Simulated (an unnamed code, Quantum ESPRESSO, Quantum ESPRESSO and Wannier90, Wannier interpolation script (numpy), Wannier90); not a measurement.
**NbRu: spin Hall conductivity from Wannier functions**

Wanted: a Wannier model of NbRu with spin–orbit coupling and its spin Hall conductivity.

Method: PBE, plane waves, spinors with spin–orbit coupling; Wannier interpolation, in Quantum ESPRESSO and Wannier90.

**1. The starting structure**

It takes space group C2/m (No. 12, monoclinic). Conventional cell: a = 4.658 Å, b = 3.274 Å, c = 4.237 Å, α = 90.00°, β = 90.20°, γ = 90.00°. Nb has 4 Ru at 2.68 Å and 4 Nb at 2.85 Å nearest. Nearest to Ru lie 4 Nb at 2.68 Å and 4 Ru at 2.85 Å. Farther neighbours are not listed.

The cell is taken from the Materials Project. The cell comes from a database of computed structures and need not be a phase that has been made.

**2. The state with spin–orbit coupling**

A spin Hall current needs spin–orbit coupling here, so the states are spinors from the start. The run fixes the density and the energy scale for the windows of the Wannier step.

Contents of scf.in:

```
&control
  calculation = 'scf', prefix = 'w', outdir = './tmp', pseudo_dir = './pseudo'
/
&system
  ibrav = 0, nat = 2, ntyp = 2
  ecutwfc = 85
  occupations = 'smearing', smearing = 'mv', degauss = 0.009996
  nbnd = 55
  noncolin = .true., lspinorb = .true.
/
&electrons
  conv_thr = 1e-09, mixing_beta = 0.4, mixing_mode = 'plain', electron_maxstep = 100
/
CELL_PARAMETERS angstrom
 2.32893325 -1.63712500 0.00000000
 2.32893325 1.63712500 0.00000000
 -0.01448657 0.00000000 4.23708702
ATOMIC_SPECIES
 Nb 1.0 Nb.upf
 Ru 1.0 Ru.upf
ATOMIC_POSITIONS crystal
 Nb 0.00000000 0.00000000 0.00000000
 Ru 0.50000000 0.50000000 0.50000000
K_POINTS automatic
 8 8 5 0 0 0
```

On the command line:

```bash
OMP_NUM_THREADS=1 mpirun -n 2 pw.x -nk 2 -in scf.in > scf.out
```

Output:

```text
[excerpt: banner, timings and solver notes left out]
Program PWSCF v.7.5 starts
     bravais-lattice index     =            0
     lattice parameter (alat)  =       5.3796  a.u.
     unit-cell volume          =     218.0383 (a.u.)^3
     number of atoms/cell      =            2
     number of atomic types    =            2
     number of electrons       =        29.00
     number of Kohn-Sham states=           55
     kinetic-energy cutoff     =      85.0000  Ry
     charge density cutoff     =     340.0000  Ry
     scf convergence threshold =      1.0E-09
     mixing beta               =       0.4000
     number of iterations used =            8  plain     mixing
     Exchange-correlation= PBE
                           (   1   4   3   4   0   0   0)
     Non magnetic calculation with spin-orbit
     celldm(1)=   5.379619  celldm(2)=   0.000000  celldm(3)=   0.000000
     celldm(4)=   0.000000  celldm(5)=   0.000000  celldm(6)=   0.000000
     crystal axes: (cart. coord. in units of alat)
               a(1) = (   0.818096  -0.575081   0.000000 )
               a(2) = (   0.818096   0.575081   0.000000 )
               a(3) = (  -0.005089   0.000000   1.488383 )
     reciprocal axes: (cart. coord. in units 2 pi/alat)
               b(1) = (  0.611175 -0.869442  0.002090 )
               b(2) = (  0.611175  0.869442  0.002090 )
               b(3) = ( -0.000000  0.000000  0.671870 )
     PseudoPot. # 1 for Nb read from file:
     ./pseudo/Nb.upf
     Pseudo is Norm-conserving + core correction, Zval = 13.0
     Generated using ONCVPSP code by D. R. Hamann
     PseudoPot. # 2 for Ru read from file:
     ./pseudo/Ru.upf
     Pseudo is Norm-conserving + core correction, Zval = 16.0
     Generated using ONCVPSP code by D. R. Hamann
     atomic species   valence    mass     pseudopotential
     Nb               13.00     1.00000     Nb( 1.00)
     Ru               16.00     1.00000     Ru( 1.00)
      4 Sym. Ops., with inversion, found
   Cartesian axes
     site n.     atom                  positions (alat units)
         1        Nb     tau(   1) = (   0.0000000   0.0000000   0.0000000  )
         2        Ru     tau(   2) = (   0.8155519   0.0000000   0.7441916  )
     number of k points=    93  Marzari-Vanderbilt smearing, width (Ry)=  0.0100
                       cart. coord. in units 2pi/alat
        k(    1) = (   0.0000000   0.0000000   0.0000000), wk =   0.0031250
        k(    2) = (   0.0000000   0.0000000   0.1343740), wk =   0.0062500
[... cut ...]
   -21.4674 -21.4674 -12.4562 -12.4562 -10.5281 -10.5281 -10.1495 -10.1495
    14.9598  14.9598  15.0971  15.0971  15.1692  15.1692  16.2582  16.2582
    21.1848  21.1848  21.3671  21.3671  21.7337  21.7337  22.7024  22.7024
    23.7207  23.7207  24.5325  24.5325  25.6071  25.6071  28.1950  28.1950
    29.1849  29.1849  29.7417  29.7417  30.3548  30.3548  33.6240  33.6240
    37.0101  37.0101  38.3312  38.3312  40.0712  40.0719  40.4667
          k =-0.6112 0.0000 0.1323 (  2886 PWs)   bands (ev):
   -52.4230 -52.4230 -34.5969 -34.5969 -24.8615 -24.8615 -21.5210 -21.5210
   -21.4635 -21.4635 -12.4635 -12.4635 -10.5338 -10.5338 -10.1640 -10.1640
    15.2781  15.2781  15.4422  15.4422  15.5222  15.5222  16.6949  16.6949
    19.6005  19.6005  20.9082  20.9082  21.3841  21.3841  22.8948  22.8948
    23.1544  23.1544  24.4631  24.4631  25.5762  25.5762  28.6154  28.6154
    29.0807  29.0807  29.9668  29.9668  31.0209  31.0209  34.1673  34.1673
    36.2993  36.2993  38.5188  38.5188  39.8561  39.8561  41.5917
          k =-0.6112 0.0000 0.2667 (  2879 PWs)   bands (ev):
   -52.4229 -52.4229 -34.5986 -34.5986 -24.8590 -24.8590 -21.5189 -21.5189
   -21.4573 -21.4573 -12.4754 -12.4754 -10.5431 -10.5431 -10.1872 -10.1872
    15.9533  15.9533  16.3000  16.3000  16.4109  16.4109  17.8124  17.8124
    17.8289  17.8289  19.4215  19.4215  20.6532  20.6532  21.4137  21.4137
    21.9880  21.9880  25.5245  25.5245  26.6818  26.6818  28.0015  28.0015
    28.3697  28.3697  31.2866  31.2866  32.3819  32.3819  34.5740  34.5740
    35.1910  35.1910  38.5427  38.5427  38.9807  38.9807  41.7567
     the Fermi energy is    20.1794 ev
!    total energy              =    -326.73627650 Ry
     estimated scf accuracy    <          1.2E-10 Ry
     smearing contrib. (-TS)   =       0.00009113 Ry
     internal energy E=F+TS    =    -326.73636763 Ry
     The total energy is F=E-TS. E is the sum of the following terms:
     one-electron contribution =     -59.22540982 Ry
     hartree contribution      =      48.05358070 Ry
     xc contribution           =     -60.26442178 Ry
     ewald contribution        =    -255.30011673 Ry
     convergence has been achieved in  10 iterations
     XML data file, charge density, pseudopotentials, collected wavefunctions
     Called by init_run:
     Called by electrons:
     Called by c_bands:
     Called by *egterg:
     Called by h_psi:
                                        0.00s GPU  (    1882 calls)
     General routines
     Parallel routines
=------------------------------------------------------------------------------=
   JOB DONE.
=------------------------------------------------------------------------------=
=------------------------------------------------------------------------------=
   JOB DONE.
=------------------------------------------------------------------------------=
```

Wall time 2.7 min (2 MPI ranks of Arm Neoverse V2, shared host).

Numbers from this step:

```yaml
fermi_energy: 20.18 eV
```

The run, held to time reversal, converged; its Fermi energy lies at 20.18 eV on this program's zero.

**3. Reference path**

A path that lies mostly off the mesh serves as the test of the interpolation.

Contents of bands.in:

```
&control
  calculation = 'bands', prefix = 'w', outdir = './tmp', pseudo_dir = './pseudo', verbosity = 'low'
/
&system
  ibrav = 0, nat = 2, ntyp = 2
  ecutwfc = 85
  occupations = 'smearing', smearing = 'mv', degauss = 0.009996
  nbnd = 55
  noncolin = .true., lspinorb = .true.
/
&electrons
  conv_thr = 1e-09, mixing_beta = 0.4, mixing_mode = 'plain', electron_maxstep = 100, diago_full_acc = .true.
/
CELL_PARAMETERS angstrom
 2.32893325 -1.63712500 0.00000000
 2.32893325 1.63712500 0.00000000
 -0.01448657 0.00000000 4.23708702
ATOMIC_SPECIES
 Nb 1.0 Nb.upf
 Ru 1.0 Ru.upf
ATOMIC_POSITIONS crystal
 Nb 0.00000000 0.00000000 0.00000000
 Ru 0.50000000 0.50000000 0.50000000
K_POINTS crystal_b
6
 0.00000000 0.00000000 0.00000000 10
 -0.37353633 0.37353633 -0.00000000 10
 -0.62646367 -0.37353633 0.00000000 10
 -0.50000000 -0.50000000 0.00000000 10
 0.00000000 0.00000000 0.00000000 10
 -0.50000000 -0.50000000 0.50000000 10
```

On the command line:

```bash
OMP_NUM_THREADS=1 mpirun -n 2 pw.x -nk 2 -in bands.in > bands.out
```

Output:

```text
[excerpt: banner, timings and solver notes left out]
[banner, memory and clock lines left out]
     bravais-lattice index     =            0
     lattice parameter (alat)  =       5.3796  a.u.
     unit-cell volume          =     218.0383 (a.u.)^3
     number of atoms/cell      =            2
     number of atomic types    =            2
     number of electrons       =        29.00
     number of Kohn-Sham states=           55
     kinetic-energy cutoff     =      85.0000  Ry
     charge density cutoff     =     340.0000  Ry
     Exchange-correlation= PBE
[...]
-52.4230 -52.4230 -34.5988 -34.5988 -24.8586 -24.8586 -21.5186 -21.5186
   -21.4563 -21.4563 -12.4774 -12.4774 -10.5446 -10.5446 -10.1911 -10.1911
    16.1027  16.1027  16.6303  16.6303  16.7263  16.7263  17.2778  17.2778
    18.1971  18.1971  19.1079  19.1079  20.1235  20.1235  21.4195  21.4195
    21.7539  21.7539  25.5163  25.5163  27.4389  27.4389  27.8232  27.8232
    27.9377  27.9377  31.3119  31.3119  33.5042  33.5042  33.5364  33.5364
    35.3679  35.3679  38.5338  38.5338  38.8443  38.8443  41.4949
     XML data file, pseudopotentials, collected wavefunctions
                                        0.00s GPU  (    1017 calls)
                                        0.00s GPU  (    1017 calls)
```

Wall time 65 s (2 MPI ranks); 2.2 min of CPU time.

**4. States on the Wannier mesh**

This interface needs every point of a uniform mesh, without symmetry, and many empty states for the outer window.

Contents of nscf.in:

```
&control
  calculation = 'nscf', prefix = 'w', outdir = './tmp', pseudo_dir = './pseudo', verbosity = 'low'
/
&system
  ibrav = 0, nat = 2, ntyp = 2
  ecutwfc = 85
  occupations = 'smearing', smearing = 'mv', degauss = 0.009996
  nbnd = 90
  noncolin = .true., lspinorb = .true.
  nosym = .true., noinv = .true.
/
&electrons
  conv_thr = 1e-09, mixing_beta = 0.4, mixing_mode = 'plain', electron_maxstep = 100, diago_full_acc = .true.
/
CELL_PARAMETERS angstrom
 2.32893325 -1.63712500 0.00000000
 2.32893325 1.63712500 0.00000000
 -0.01448657 0.00000000 4.23708702
ATOMIC_SPECIES
 Nb 1.0 Nb.upf
 Ru 1.0 Ru.upf
ATOMIC_POSITIONS crystal
 Nb 0.00000000 0.00000000 0.00000000
 Ru 0.50000000 0.50000000 0.50000000
K_POINTS crystal
75
 0.0000000000 0.0000000000 0.0000000000 0.01333333
 0.0000000000 0.0000000000 0.3333333333 0.01333333
 0.0000000000 0.0000000000 0.6666666667 0.01333333
 ... (the rest of the uniform mesh)
```

On the command line:

```bash
OMP_NUM_THREADS=1 mpirun -n 2 pw.x -nk 2 -in nscf.in > nscf.out
```

Output:

```text
[excerpt: banner, timings and solver notes left out]
[banner, memory and clock lines left out]
     bravais-lattice index     =            0
     lattice parameter (alat)  =       5.3796  a.u.
     unit-cell volume          =     218.0383 (a.u.)^3
     number of atoms/cell      =            2
     number of atomic types    =            2
     number of electrons       =        29.00
     number of Kohn-Sham states=           90
     kinetic-energy cutoff     =      85.0000  Ry
     charge density cutoff     =     340.0000  Ry
[...]
43.8901  43.8901  44.9008  44.9008  45.2528  45.2528  46.7571  46.7571
    49.6287  49.6287  50.1244  50.1244  51.2978  51.2978  51.7486  51.7486
    52.7265  52.7265  53.3164  53.3164  54.8336  54.8336  55.5313  55.5313
    55.6396  55.6396  56.8463  56.8463  59.8130  59.8130  61.7992  61.7992
    65.4484  65.4484
     the Fermi energy is    20.2393 ev
     (compare with:    20.1794 eV, computed in scf)
     XML data file, pseudopotentials, collected wavefunctions
                                        0.00s GPU  (    1441 calls)
                                        0.00s GPU  (    1441 calls)
```

Run time: 3.6 min. Hardware: 2 MPI ranks.

**5. The interface to Wannier90**

Overlaps between neighbouring points give spreads and the position operator; the spin matrices serve the spin current.

Contents of pw2wan.in:

```
&inputpp
  outdir = './tmp', prefix = 'w', seedname = 'w'
  write_mmn = .true., write_amn = .true., write_spn = .true., spn_formatted = .true.
/
```

On the command line:

```bash
OMP_NUM_THREADS=1 mpirun -n 2 pw2wannier90.x -in pw2wan.in > pw2wannier90.out
```

Output:

```text
[excerpt: banner, timings and solver notes left out]
[banner, memory and clock lines left out]
     Reading nscf_save data
     ./tmp/w.save/
     IMPORTANT: XC functional enforced from input :
     Exchange-correlation= PBE
                           (   1   4   3   4   0   0   0)
     Any further DFT definition will be discarded
     Please, verify this is what you really want
     Reading collected, re-writing distributed wavefunctions
      Spin CASE ( non-collinear )
  Wannier mode is: standalone
  -----------------
  *** Reading nnkp
  -----------------
[...]
0.000000    0.000000    0.000000  1  1  1    1.000000
[... cut ...]
  *** Compute  A projections
  Number of local k points =       75
  AMN calculated
  ---------------
  *** Compute  M
  ---------------
  Number of local k points =       75
  MMN calculated
  ------------------
  *** Compute  Spin
  ------------------
  Number of local k points =       75
  SPIN calculated
  *** Orbital terms are not computed
  *** SHC terms are not computed
  ----------------
  *** Write bands
  ----------------
  *** Plot info is not printed
  *** Parity info is not printed
  ------------
  *** Stop pp
  ------------
     Internal routines:
     Internal routines:
```

The job ended after 57 s (2 MPI ranks; 1.9 min of CPU time).

**6. Wannier90**

The subspace is chosen for smoothness across the zone with the frozen states kept; with no localisation steps the functions are the projections of the trial orbitals on that subspace.

Contents of w.win:

```
num_wann = 36
num_bands = 74
exclude_bands = 1-16
dis_win_max = 61.29
dis_froz_max = 23.18
dis_num_iter = 100
dis_conv_tol = 1e-7
dis_mix_ratio = 0.8
num_iter = 0
conv_tol = 1e-6
conv_window = 4
num_print_cycles = 50
guiding_centres = true
spinors = true
spn_formatted = true
write_u_matrices = true
begin projections
f=0.000000,0.000000,0.000000:s;p;d
f=0.500000,0.500000,0.500000:s;p;d
end projections
begin unit_cell_cart
ang
 2.32893325 -1.63712500 0.00000000
 2.32893325 1.63712500 0.00000000
 -0.01448657 0.00000000 4.23708702
end unit_cell_cart
begin atoms_frac
Nb 0.00000000 0.00000000 0.00000000
Ru 0.50000000 0.50000000 0.50000000
end atoms_frac
mp_grid = 5 5 3
begin kpoints
 0.0000000000 0.0000000000 0.0000000000
 0.0000000000 0.0000000000 0.3333333333
 0.0000000000 0.0000000000 0.6666666667
 ... (the rest of the uniform mesh)
end kpoints
```

On the command line:

```bash
OMP_NUM_THREADS=1 mpirun -n 2 wannier90.x w > wannier90.out
```

Output:

```text
[excerpt: banners, tables of k-points and intermediate centres left out]
                                    SYSTEM
                                    ------
                              Lattice Vectors (Ang)
                    a_1     2.328933  -1.637125   0.000000
                    a_2     2.328933   1.637125   0.000000
                    a_3    -0.014487   0.000000   4.237087
                   Unit Cell Volume:      32.30995  (Ang^3)
                        Reciprocal-Space Vectors (Ang^-1)
                    b_1     1.348941  -1.918969   0.004612
                    b_2     1.348941   1.918969   0.004612
                    b_3    -0.000000   0.000000   1.482902
 *----------------------------------------------------------------------------*
 |   Site       Fractional Coordinate          Cartesian Coordinate (Ang)     |
 +----------------------------------------------------------------------------+
 | nb   1   0.00000   0.00000   0.00000   |    0.00000   0.00000   0.00000    |
 | ru   1   0.50000   0.50000   0.50000   |    2.32169   0.00000   2.11854    |
 *----------------------------------------------------------------------------*
                                ------------
                                K-POINT GRID
[... cut ...]
  WF centre and spread   18  (  0.000000,  0.000000, -0.000000 )     0.98995789
  WF centre and spread   19  (  2.321690, -0.000000,  2.118544 )     1.97691188
  WF centre and spread   20  (  2.321690,  0.000000,  2.118544 )     1.97691188
  WF centre and spread   21  (  2.321690, -0.000000,  2.118544 )     2.06447544
  WF centre and spread   22  (  2.321690,  0.000000,  2.118544 )     2.06447544
  WF centre and spread   23  (  2.321690, -0.000000,  2.118544 )     1.98271573
  WF centre and spread   24  (  2.321690, -0.000000,  2.118544 )     1.98271573
  WF centre and spread   25  (  2.321690,  0.000000,  2.118544 )     2.07887270
  WF centre and spread   26  (  2.321690, -0.000000,  2.118544 )     2.07887270
  WF centre and spread   27  (  2.321690, -0.000000,  2.118544 )     0.82704438
  WF centre and spread   28  (  2.321690,  0.000000,  2.118544 )     0.82704438
  WF centre and spread   29  (  2.321690, -0.000000,  2.118544 )     0.84585682
  WF centre and spread   30  (  2.321690,  0.000000,  2.118544 )     0.84585682
  WF centre and spread   31  (  2.321690,  0.000000,  2.118544 )     0.82754794
  WF centre and spread   32  (  2.321690,  0.000000,  2.118544 )     0.82754794
  WF centre and spread   33  (  2.321690, -0.000000,  2.118544 )     0.84810389
  WF centre and spread   34  (  2.321690, -0.000000,  2.118544 )     0.84810389
  WF centre and spread   35  (  2.321690, -0.000000,  2.118544 )     0.81699081
  WF centre and spread   36  (  2.321690, -0.000000,  2.118544 )     0.81699081
  Sum of centres and spreads ( 41.790419, -0.000000, 38.133783 )    53.38580383
         Spreads (Ang^2)       Omega I      =    31.483761111
        ================       Omega D      =     0.000443530
                               Omega OD     =    21.901599206
    Final Spread (Ang^2)       Omega Total  =    53.385803847
 Writing checkpoint file w.chk... done
 *---------------------------------------------------------------------------*
 |                               PLOTTING                                    |
 *---------------------------------------------------------------------------*
 *===========================================================================*
 *===========================================================================*
 All done: wannier90 exiting
```

Wannier90's subspace iteration was stopped at its cap, which is common practice; the check of the interpolation is the first test of the model.

Numbers from this step:

* gauge-invariant spread: 31.48 Å²
* diagonal spread: 4.44e-4 Å²
* off-diagonal spread: 21.90 Å²
* total spread: 53.39 Å²

(Continued in part 2 of 2.)

[Logs and program files are shortened in this print: banners, set-up blocks, solver, clock and traceback lines can be left out without a mark of their own.]

[Logs are printed without paths, hosts, clocks, repeated set-up lines and the standing remarks that a program may print on its own settings, such as how far it seeks lower states.]

[Hosts, paths, dates, database ids (printed as entryN), source tags and the programs' standing remarks are cut or masked in the printed files.]

[Where a cell is said to come from a database of computed structures, the database is the Materials Project.]

[Lattice constants of own cells that a recipe calls measured were typed without a cited source.]
